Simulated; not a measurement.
# Charge state +1 of Zn_Al in AlN (F-43m)

How does the lattice of AlN (F-43m) respond to Zn_Al at charge +1, and which states lie at the filling edge? The model is a cell of 54 host atoms with 1 Al taken out and 1 Zn put in.

Method: plane-wave PAW DFT, r2SCAN; relaxation and single points of a defect supercell at fixed charge in a uniform background.

## 1. The structure

The cell holds 54 atoms: 26 Al, 27 N and 1 Zn. Cell: a = 9.269 Å, b = 9.269 Å, c = 9.269 Å, α = 60.0°, β = 60.0°, γ = 60.0°. It derives from AlN (space group F-43m). Nearest the centre at fractional (0.333, 0.667, 0.667): Zn35 at 0.00 Å, N34 at 1.89 Å, N18 at 1.89 Å, N30 at 1.89 Å, N36 at 1.89 Å, Al23 at 3.09 Å, Al31 at 3.09 Å, Al21 at 3.09 Å. The cell carries charge +1.

As a file:

```xyz
54
Lattice="0.0000 6.5542 6.5542 6.5542 0.0000 6.5542 6.5542 6.5542 0.0000" Properties=species:S:1:pos:R:3 pbc="T T T"
Al    0.0000    0.0000    0.0000
N     1.0924    1.0924    1.0924
Al    2.1847    2.1847    0.0000
N     3.2771    3.2771    1.0924
Al    4.3695    4.3695    0.0000
N     5.4618    5.4618    1.0924
Al    2.1847    0.0000    2.1847
N     3.2771    1.0924    3.2771
Al    4.3695    2.1847    2.1847
N     5.4618    3.2771    3.2771
Al    6.5542    4.3695    2.1847
N     7.6466    5.4618    3.2771
Al    4.3695    0.0000    4.3695
N     5.4618    1.0924    5.4618
Al    6.5542    2.1847    4.3695
N     7.6466    3.2771    5.4618
Al    8.7389    4.3695    4.3695
N     9.8313    5.4618    5.4618
Al    0.0000    2.1847    2.1847
N     1.0924    3.2771    3.2771
Al    2.1847    4.3695    2.1847
N     3.2771    5.4618    3.2771
Al    4.3695    6.5542    2.1847
N     5.4618    7.6466    3.2771
Al    2.1847    2.1847    4.3695
N     3.2771    3.2771    5.4618
Al    4.3695    4.3695    4.3695
N     5.4618    5.4618    5.4618
Al    6.5542    6.5542    4.3695
N     7.6466    7.6466    5.4618
Al    4.3695    2.1847    6.5542
N     5.4618    3.2771    7.6466
Al    6.5542    4.3695    6.5542
N     7.6466    5.4618    7.6466
Zn    8.7389    6.5542    6.5542
N     9.8313    7.6466    7.6466
Al    0.0000    4.3695    4.3695
N     1.0924    5.4618    5.4618
Al    2.1847    6.5542    4.3695
N     3.2771    7.6466    5.4618
Al    4.3695    8.7389    4.3695
N     5.4618    9.8313    5.4618
Al    2.1847    4.3695    6.5542
N     3.2771    5.4618    7.6466
Al    4.3695    6.5542    6.5542
N     5.4618    7.6466    7.6466
Al    6.5542    8.7389    6.5542
N     7.6466    9.8313    7.6466
Al    4.3695    4.3695    8.7389
N     5.4618    5.4618    9.8313
Al    6.5542    6.5542    8.7389
N     7.6466    7.6466    9.8313
Al    8.7389    8.7389    8.7389
N     9.8313    9.8313    9.8313
```

Known beforehand: the electronic dielectric constant, 4.64, and the static one, 8.51, computed on the host (DFPT, PBEsol, on the r2SCAN cell), and a cell off the functional's own equilibrium shifts the ionic part.

The cell's shortest repeat is 9.3 Å.

Spin is on, and the cell's moment is fixed at 2 μB.

## 2. Relaxation, r2SCAN

Each atom starts 0.05 Å or so off its site in a random direction: a symmetric start keeps its symmetry, and would miss off-centre moves and Jahn–Teller distortions. Forces are taken at one point at (¼, ¼, ¼). The cell holds 1 electron fewer than the neutral one, with a uniform background that keeps it neutral on the whole. The moment is locked at 2 μB to get this spin state; other moments, where tried, are runs of their own.

qp1_M2.relax/input.yaml reads:

```yaml
crystal:
  lattice:
    - [0.0, 6.55418986, 6.55418986]
    - [6.55418986, 0.0, 6.55418986]
    - [6.55418986, 6.55418986, 0.0]
  atoms:
    - { symbol: Al, position: [0.0, 0.0, 0.0] }
    - { symbol: "N", position: [0.08333333, 0.08333333, 0.08333333] }
    - { symbol: Al, position: [0.0, 0.0, 0.33333333] }
    - { symbol: "N", position: [0.08333333, 0.08333333, 0.41666667] }
    - { symbol: Al, position: [0.0, 0.0, 0.66666667] }
    - { symbol: "N", position: [0.08333333, 0.08333333, 0.75] }
    - { symbol: Al, position: [0.0, 0.33333333, 0.0] }
    - { symbol: "N", position: [0.08333333, 0.41666667, 0.08333333] }
    - { symbol: Al, position: [0.0, 0.33333333, 0.33333333] }
    - { symbol: "N", position: [0.08333333, 0.41666667, 0.41666667] }
    - { symbol: Al, position: [0.0, 0.33333333, 0.66666667] }
    - { symbol: "N", position: [0.08333333, 0.41666667, 0.75] }
    - { symbol: Al, position: [0.0, 0.66666667, 0.0] }
    - { symbol: "N", position: [0.08333333, 0.75, 0.08333333] }
    - { symbol: Al, position: [0.0, 0.66666667, 0.33333333] }
    - { symbol: "N", position: [0.08333333, 0.75, 0.41666667] }
    - { symbol: Al, position: [0.0, 0.66666667, 0.66666667] }
    - { symbol: "N", position: [0.08333333, 0.75, 0.75] }
    - { symbol: Al, position: [0.33333333, 0.0, 0.0] }
    - { symbol: "N", position: [0.41666667, 0.08333333, 0.08333333] }
    - { symbol: Al, position: [0.33333333, 0.0, 0.33333333] }
    - { symbol: "N", position: [0.41666667, 0.08333333, 0.41666667] }
    - { symbol: Al, position: [0.33333333, 0.0, 0.66666667] }
    - { symbol: "N", position: [0.41666667, 0.08333333, 0.75] }
    - { symbol: Al, position: [0.33333333, 0.33333333, 0.0] }
    - { symbol: "N", position: [0.41666667, 0.41666667, 0.08333333] }
    - { symbol: Al, position: [0.33333333, 0.33333333, 0.33333333] }
    - { symbol: "N", position: [0.41666667, 0.41666667, 0.41666667] }
    - { symbol: Al, position: [0.33333333, 0.33333333, 0.66666667] }
    - { symbol: "N", position: [0.41666667, 0.41666667, 0.75] }
    - { symbol: Al, position: [0.33333333, 0.66666667, 0.0] }
    - { symbol: "N", position: [0.41666667, 0.75, 0.08333333] }
    - { symbol: Al, position: [0.33333333, 0.66666667, 0.33333333] }
    - { symbol: "N", position: [0.41666667, 0.75, 0.41666667] }
    - { symbol: Zn, position: [0.33333333, 0.66666667, 0.66666667] }
    - { symbol: "N", position: [0.41666667, 0.75, 0.75] }
    - { symbol: Al, position: [0.66666667, 0.0, 0.0] }
    - { symbol: "N", position: [0.75, 0.08333333, 0.08333333] }
    - { symbol: Al, position: [0.66666667, 0.0, 0.33333333] }
    - { symbol: "N", position: [0.75, 0.08333333, 0.41666667] }
    - { symbol: Al, position: [0.66666667, 0.0, 0.66666667] }
    - { symbol: "N", position: [0.75, 0.08333333, 0.75] }
    - { symbol: Al, position: [0.66666667, 0.33333333, 0.0] }
    - { symbol: "N", position: [0.75, 0.41666667, 0.08333333] }
    - { symbol: Al, position: [0.66666667, 0.33333333, 0.33333333] }
    - { symbol: "N", position: [0.75, 0.41666667, 0.41666667] }
    - { symbol: Al, position: [0.66666667, 0.33333333, 0.66666667] }
    - { symbol: "N", position: [0.75, 0.41666667, 0.75] }
    - { symbol: Al, position: [0.66666667, 0.66666667, 0.0] }
    - { symbol: "N", position: [0.75, 0.75, 0.08333333] }
    - { symbol: Al, position: [0.66666667, 0.66666667, 0.33333333] }
    - { symbol: "N", position: [0.75, 0.75, 0.41666667] }
    - { symbol: Al, position: [0.66666667, 0.66666667, 0.66666667] }
    - { symbol: "N", position: [0.75, 0.75, 0.75] }
  host:
    repeats: [3, 3, 3]
    atoms:
      - { symbol: Al, position: [0.0, 0.0, 0.0] }
      - { symbol: "N", position: [0.25, 0.25, 0.25] }
total_charge: 1
basis:
  ecutwfc: 500
  xc_grid: 2
hamiltonian:
  xc: r2scan
  pseudopotentials: { kind: paw, paw: { folder: soft_1 } }
kpoints:
  mp_grid: { grid: [1, 1, 1], shift: [0.25, 0.25, 0.25] }
magnetization:
  spin_polarized: true
  initial_magnetization: 2
  spin_locking: { lock_magnetization: hard }
scf:
  occupations: { method: fixed }
  max_iter: 100
output:
  forces: true
  charged_corrections:
    epsilon: 4.64
    static_epsilon: 8.51
    defect_position: [0.333333, 0.666667, 0.666667]
relax:
  f_tol: 0.02
  max_steps: 80
  random_displacement: { amplitude: 0.05, seed: 406 }
checkpoint:
  write: "../qp1_M2.relax.run"
  compress: false
  write_wavefunctions: true
  write_every: 100000
```

Run with:

```console
dft run input.yaml --threads 4 --pin off --max-ram 7536MiB --backend cpu --events-out ev --progress --plain --runs-dir out
```

Numbers of over 12 decimals in the logs are rounded to 6 here.

The log of the run:

```text
[... repeated set-up lines and file paths are left out, and long positions are rounded to six places ...]
Warning: This run holds its total moment fixed (magnetization.spin_locking.lock_magnetization: hard) and mixes its density by anderson or broyden (scf.mixing.algorithm, typed or taken by auto). [...]
Engine: dft, aarch64-unknown-linux-gnu
Pseudopotentials: kind: paw
Pseudopotential: Al, paw, valence charge 3, recommended cutoff 500 eV (meta_gga), soft_1/Al.paw
Pseudopotential: N, paw, valence charge 5, recommended cutoff 500 eV (meta_gga), soft_1/N.paw
Pseudopotential: Zn, paw, valence charge 12, recommended cutoff 500 eV (meta_gga), soft_1/Zn.paw
Functional definition: r2SCAN
  parameter k0 = 0.174
  parameter k1 = 0.065
  parameter a1 = 4.9479
  exchange = r2scan_x(k0 = k0, k1 = k1, a1 = a1)
  correlation = r2scan_c
Crystal: 54 atoms, lattice volume = 563.102 Å³
Basis set: ecut = 500 eV, 14331 PW (Γ), exchange–correlation on 144×144×144 points (8 copies of the dense FFT grid, shifted against one another)
Bands: 167, of which v1, the nominal top of the filled ones, is band 112 counted from 1 (111 counted from 0)
Symmetry: 1 space group operations
k-points: 1
Non-local potential: Al, projectors of the file, l = 0: 2, l = 1: 2, l = 2: 1
Non-local potential: N, projectors of the file, l = 0: 2, l = 1: 2, l = 2: 1
Non-local potential: Zn, projectors of the file, l = 0: 2, l = 1: 2, l = 2: 3, l = 3: 1
PAW form: soft (Blöchl's): semilocal exchange-correlation on the pseudo side does not see the compensation charge
PAW frozen core: Al, regenerated for the run's functional (the file was generated under x = pbe(κ = 0.804, μ = 0.219515), c = pbe(β = 0.066725))
PAW frozen core: N, regenerated for the run's functional (the file was generated under x = pbe(κ = 0.804, μ = 0.219515), c = pbe(β = 0.066725))
PAW frozen core: Zn, regenerated for the run's functional (the file was generated under x = pbe(κ = 0.804, μ = 0.219515), c = pbe(β = 0.066725))
PAW one-centre angular grid: Al, 302 points (default); XC on 160 Gauss nodes
PAW one-centre angular grid: N, 302 points (default); XC on 160 Gauss nodes
PAW one-centre angular grid: Zn, 590 points (default); XC on 160 Gauss nodes
Initial density: superposition of atomic densities (chi_scale 0.1, normalization cell, long waves kept (reshape's long-wave potential 0.22 eV rms))
Starting moments: Σ|m| = 2 μB on 54 of 54 sites
Initial wavefunctions: pseudopotential atomic-orbital guess
Functional: x = r2scan, c = r2scan; τ floored in thin density (d = 2e-4 eV/Å³)
SCF iter   1: F=—  HF=-27880.983293 eV  |F-HF|=—  |Δ(HF+E_count)|=         —  Δρ=7.13e-2 (↑7.13e-2 ↓6.85e-2)  dr2=1.32e2  dr2_τ=3.63e0  dr2_m=3.15e-1  M=2.000 μB ∫|m|=2.006 μB  β_m=1.20  ethr=3.10e-3  ⟨swp⟩=5.0  Hψ=1086  notcnv=0  defer=100
preconditioner: auto → Resta (q_TF=auto, 2.340 Å⁻¹)  ε∞=3.4  [insulator: Δε(μ)=0.144 eV  Ē_g=15.222 eV  n_scr=112 (ndim 8)  ℏωp=23.4 eV  f_vac=0.000  ε∞_Penn≈3.4]
spin=Collinear: Resta preconditioning applied to the charge; magnetization (m = ρ↑ − ρ↓) channel mixes plain (no charge-response kernel on spin).
SCF iter   2: F=—  HF=-27854.750049 eV  |F-HF|=—  |Δ(HF+E_count)|=    2.62e1  Δρ=3.62e-2 (↑3.62e-2 ↓3.60e-2)  dr2=3.61e1  dr2_τ=2.80e-1  dr2_m=3.44e-2  M=2.000 μB ∫|m|=2.218 μB  β_m=1.20  ethr=3.10e-3  ⟨swp⟩=3.0  Hψ=586  notcnv=0  defer=104  κ⁻¹=1.0e0(r=1)
SCF iter   3: F=—  HF=-27850.509731 eV  |F-HF|=—  |Δ(HF+E_count)|=    4.24e0  Δρ=1.79e-2 (↑1.79e-2 ↓1.79e-2)  dr2=4.53e0  dr2_τ=5.06e-2  dr2_m=1.64e-2  M=2.000 μB ∫|m|=2.240 μB  β_m=1.20  ethr=3.10e-3  ⟨swp⟩=3.0  Hψ=583  notcnv=0  defer=104  κ⁻¹=6.4e-2(r=2)
SCF iter   4: F=—  HF=-27851.077577 eV  |F-HF|=—  |Δ(HF+E_count)|=   5.68e-1  Δρ=1.21e-2 (↑1.21e-2 ↓1.20e-2)  dr2=1.66e0  dr2_τ=2.48e-2  dr2_m=2.99e-3  M=2.000 μB ∫|m|=2.215 μB  β_m=1.20  ethr=2.02e-3  ⟨swp⟩=2.5  Hψ=349  notcnv=0  defer=105  κ⁻¹=8.5e-3(r=3)
SCF iter   5: F=—  HF=-27851.287646 eV  |F-HF|=—  |Δ(HF+E_count)|=   2.10e-1  Δρ=3.87e-3 (↑3.33e-3 ↓3.87e-3)  dr2=2.02e-1  dr2_τ=3.18e-3  dr2_m=3.70e-3  M=2.000 μB ∫|m|=2.205 μB  β_m=1.20  ethr=7.42e-4  ⟨swp⟩=2.0  Hψ=320  notcnv=0  defer=105  κ⁻¹=1.5e-3(r=4)
SCF iter   6: F=—  HF=-27851.305987 eV  |F-HF|=—  |Δ(HF+E_count)|=   1.83e-2  Δρ=1.43e-3 (↑1.43e-3 ↓1.41e-3)  dr2=2.84e-2  dr2_τ=8.26e-4  dr2_m=8.96e-4  M=2.000 μB ∫|m|=2.201 μB  β_m=1.20  ethr=9.00e-5  ⟨swp⟩=2.5  Hψ=467  notcnv=0  defer=106  κ⁻¹=8.9e-4(r=5)
SCF iter   7: F=—  HF=-27851.314996 eV  |F-HF|=—  |Δ(HF+E_count)|=   9.01e-3  Δρ=8.24e-4 (↑8.03e-4 ↓8.24e-4)  dr2=7.60e-3  dr2_τ=1.20e-4  dr2_m=3.48e-5  M=2.000 μB ∫|m|=2.205 μB  β_m=1.20  ethr=1.27e-5  ⟨swp⟩=3.0  Hψ=453  notcnv=0  defer=106  κ⁻¹=4.4e-5(r=6)
SCF iter   8: F=—  HF=-27851.314417 eV  |F-HF|=—  |Δ(HF+E_count)|=   5.79e-4  Δρ=4.93e-4 (↑4.93e-4 ↓4.68e-4)  dr2=2.68e-3  dr2_τ=4.46e-5  dr2_m=2.53e-5  M=2.000 μB ∫|m|=2.207 μB  β_m=1.20  ethr=3.39e-6  ⟨swp⟩=2.0  Hψ=408  notcnv=0  defer=106  κ⁻¹=2.1e-5(r=7)
SCF iter   9: F=—  HF=-27851.314770 eV  |F-HF|=—  |Δ(HF+E_count)|=   3.53e-4  Δρ=1.66e-4 (↑1.39e-4 ↓1.66e-4)  dr2=4.50e-4  dr2_τ=3.02e-6  dr2_m=9.24e-6  M=2.000 μB ∫|m|=2.207 μB  β_m=1.20  ethr=1.20e-6  ⟨swp⟩=2.0  Hψ=408  notcnv=0  defer=106  κ⁻¹=2.3e-6(r=8)
[...]
relax step   6: F+E_penalty+E_count = -27853.30319626 eV  Δ(F+E_penalty+E_count) = -1.701e-8 eV  max|allowed force component| = 1.952e-2 eV/Å  Δτ_max = 0.0000 Å  (2 SCF iters, accepted)
NSCF: frozen V_eff on 1 k-points
the band table was solved once a step of the walk had ended and its energy, with any forces and stress, was formed, with the checks that follow a solve (1892 applications of the Hamiltonian). They found nothing against the state; [...]
iter 1 solved again at ethr=2.87e-11 eV; its pass at ethr=3.10e-3 eV (dr2=6.43e-8 eV) is discarded
SCF iter   1: F=—  HF=-27853.303196 eV  |F-HF|=—  |Δ(HF+E_count)|=         —  Δρ=1.82e-6 (↑1.79e-6 ↓1.82e-6)  dr2=6.43e-8  dr2_τ=3.49e-10  dr2_m=1.30e-10  M=2.000 μB ∫|m|=2.258 μB  β_m=1.20  ethr=2.87e-11  ⟨swp⟩=1.0  Hψ=934  notcnv=0
SCF iter   2: F=-27853.303196 eV  HF=-27853.303196 eV  |F-HF|=4.56e-9  |Δ(HF+E_count)|=   4.85e-9  Δρ=1.32e-6 (↑1.31e-6 ↓1.32e-6)  dr2=3.57e-8  dr2_τ=1.68e-10  dr2_m=9.00e-12  M=2.000 μB ∫|m|=2.258 μB  ethr=2.87e-11  ⟨swp⟩=3.0  Hψ=734  notcnv=0
SCF 7 converged in 2 iterations: F = -27853.303196 eV  dr2 = 3.57e-8
NSCF: frozen V_eff on 1 k-points
the band table was solved once a step of the walk had ended and its energy, with any forces and stress, was formed, with the checks that follow a solve (1320 applications of the Hamiltonian). They found nothing against the state; [...]
SCF converged after 2 iterations
Stability not checked: this state was not tested for a lower state beside it, because the mixer in use, unlike msr1, does not test its closes by its own steps (another_mixer; see scf.mixing.algorithm and scf.lower_state_search)
Magnetization: 2.0000 μB (113.0000 up, 111.0000 down)
Absolute magnetization: 2.2697 μB (∫|ρ↑−ρ↓|, with the PAW one-centre terms)
Spin contamination: 0.0151 ħ² per cell (⟨S²⟩ above its minimum at these occupations)
Per-site moments (μB) at R_I (Å): [(-2.310532457407354e-5, 0.779412), (0.000419659, 0.776812), (8.116831468090993e-6, 0.778528), [... 51 left out ...]
Free energy (F): -27853.303196 eV
Harris-Foulkes:  -27853.303196 eV  (|F-HF|=4.56e-9)
Internal energy: -27853.303196 eV  (E = F + TS)
E sigma→0 (E₀):  -27853.303196 eV
Fermi energy:    6.731036 (↑ 6.731036, ↓ 6.713139) eV
--- Per-component energies (eV) ---
  E_band       = 328.429271
  E_kinetic    = 4367.725846
  E_local      = -8075.598844  (includes V_loc(G=0)·N_el)
  E_nonlocal   = 1991.665156
  E_hartree    = 3075.352272
  E_xc         = -2621.447705
  E_vxc        = -3183.472794  (∫ρ·V_xc dr)
  E_paw        = -17772.868469  (= ΣΔE_a)
  E_vpaw       = -1092.563519  (= ΣTr[D̂ρ^β])
  E_aug_tail   = -0.000085  (compensation charges beyond the density's cutoff)
  E_vtau       = 169.968317  (kinetic-family band-sum trace: ∫τ·v_τ [+ j·A + Jᵃ·Aᵃ] dr)
  E_ewald      = -8815.587690
  E_core_change = -2.543677  (= ΣΔE_core)
  E_smearing   = -0.000000  (= −TS)
  E_closure    = 0.000000  (closes the sum)
  E_deformation_potential = 17.172959  (in the stress; not in F)
  Σ components = -27853.303196   (vs F -27853.303196, Δ=0.00e0)
--- Forces (eV/Å), atoms counted from 1 ---
  atom   1  Al    -0.00447058    -0.01316744    -0.00274809
  atom   2  N      0.00625051    -0.00408516     0.00457297
  [... 2 atoms left out ...]
  atom   5  Al     0.00380532     0.00316838     0.00284033
  [... 12 atoms left out ...]
  atom  18  N     -0.01038932    -0.00012214    -0.00330875
  [... 4 atoms left out ...]
  atom  23  Al     0.00757759    -0.01955565     0.00914063
  [... 1 atom left out ...]
  atom  25  Al    -0.00085295    -0.00186948     0.00504647
  [... 4 atoms left out ...]
  atom  30  N     -0.00190501    -0.00037810    -0.00245341
  atom  31  Al     0.00645829     0.01328804    -0.00919721
  [... 2 atoms left out ...]
  atom  34  N      0.00376044     0.00701959    -0.01274399
  atom  35  Zn     0.00305682    -0.00324016     0.01488750
  atom  36  N      0.00028030     0.01057299     0.00199903
  [... 16 atoms left out ...]
  atom  53  Al    -0.01401125     0.00681906    -0.00028068
  [... 1 atom left out ...]
  max |Σ_I F_I| component: 1.51e-2 eV/Å
--- Charged-cell corrections in eV (Makov–Payne, q = +1.000 e, ε = 8.510) ---
  F (periodic)     = -27853.303196  (uncorrected; the corrections below are reported, never added to it)
  E_corr1          = +0.295917  (monopole, q²α_M/2εL)
  F Makov-Payne    = -27853.007280  (F + E_corr1; no measured alignment; for a localised charge, not one spread in a band: unchecked)
  no potential alignment in this run, which stands beside a crystal: run the host's input off dft write-host-input, and read the two finished runs by dft place-levels (neither reads a slab, a wire or a sheet, whose cell leaves a vacuum)
--- Band table (eV) ---
  k-point 0 ↑: bands = ["-8.9582", "-8.2043", "-7.9794", "-7.9777", [... 159 left out ...] "18.0149", "18.0355", "18.7461", "18.9436"]
  k-point 0 ↓: bands = ["-8.8209", "-8.0842", "-7.6835", "-7.6826", [... 159 left out ...] "18.1096", "18.1103", "18.7594", "18.9555"]
--- Relaxed structure (6 steps of the walk, 6 accepted, 0 SCFs on fresh bases) ---
  F+E_penalty+E_count = -27853.30319626 eV   max|allowed force component| = 1.952e-2 eV/Å
  atoms:
    - { symbol: Al, position: [0.000365, -0.000336, -0.000149] }
    - { symbol: N, position: [0.084070, 0.082977, 0.083135] }
    [... 2 atoms left out ...]
    - { symbol: Al, position: [0.000964, 0.004560, 0.663510] }
    [... 12 atoms left out ...]
    - { symbol: N, position: [0.067277, 0.753941, 0.754054] }
    [... 4 atoms left out ...]
    - { symbol: Al, position: [0.333877, 0.000521, 0.666372] }
    [... 1 atom left out ...]
    - { symbol: Al, position: [0.330992, 0.333347, 0.004689] }
    [... 4 atoms left out ...]
    - { symbol: N, position: [0.421455, 0.399765, 0.754004] }
    - { symbol: Al, position: [0.333844, 0.666318, 0.000579] }
    [... 2 atoms left out ...]
    - { symbol: N, position: [0.421557, 0.754031, 0.399687] }
    - { symbol: Zn, position: [0.336505, 0.668716, 0.669368] }
    - { symbol: N, position: [0.421099, 0.753594, 0.753558] }
    [... 16 atoms left out ...]
    - { symbol: Al, position: [0.668131, 0.666325, 0.666335] }
    [... 1 atom left out ...]
```

It took 1.9 min on 4 threads of Arm Neoverse V1, shared host; peak memory 1.9 GiB.

Step by step:

```
step  energy less that of the first step (eV)  largest force component (eV/Å)
   1                                   0.0000                          2.7820
   2                                  -1.3339                          1.6830
   3                                  -1.9219                          0.6204
   4                                  -1.9845                          0.1136
   5                                  -1.9883                          0.0195
   6                                  -1.9883                          0.0195
```

The atoms that moved most (Å, from the sites as typed, ahead of the random displacement, the mean shift of all atoms taken out):

```
atom      dx      dy      dz  length
 N34  -0.079  -0.080   0.059   0.127
 N18   0.058  -0.079  -0.079   0.126
 N30  -0.079   0.057  -0.079   0.126
 N36   0.052   0.052   0.053   0.091
Zn35   0.037   0.038   0.035   0.063
Al17  -0.029  -0.030  -0.030   0.051
Al33  -0.030  -0.030  -0.029   0.051
Al29  -0.030  -0.028  -0.030   0.051
```

The largest force component ends at 0.0195 eV/Å, within the tolerance of 0.02 eV/Å. The energy fell by 1.99 eV, counted from the randomly displaced start.

Neighbours of Zn35 at the end:

```
atom  distance (Å)
 N36         1.920
 N30         2.037
 N18         2.039
 N34         2.042
Al31         3.047
Al53         3.049
Al23         3.050
Al25         3.109
Al13         3.110
Al47         3.110
 Al5         3.112
Al51         3.113
Al21         3.114
```

(Continued in part 2 of 2.)

[Logs are printed without paths, hosts, clocks, repeated set-up lines and the standing remarks that a program may print on its own settings, such as how far it seeks lower states.]

[Hosts, paths, dates, database ids (printed as entryN), source tags and the programs' standing remarks are cut or masked in the printed files.]

[A defect's name tells the site on which it was built; relaxed atoms can leave that site.]

[For some hosts the program warned that the k-mesh of the response run may be too coarse for force constants and the static dielectric constant; such warnings are not shown here.]
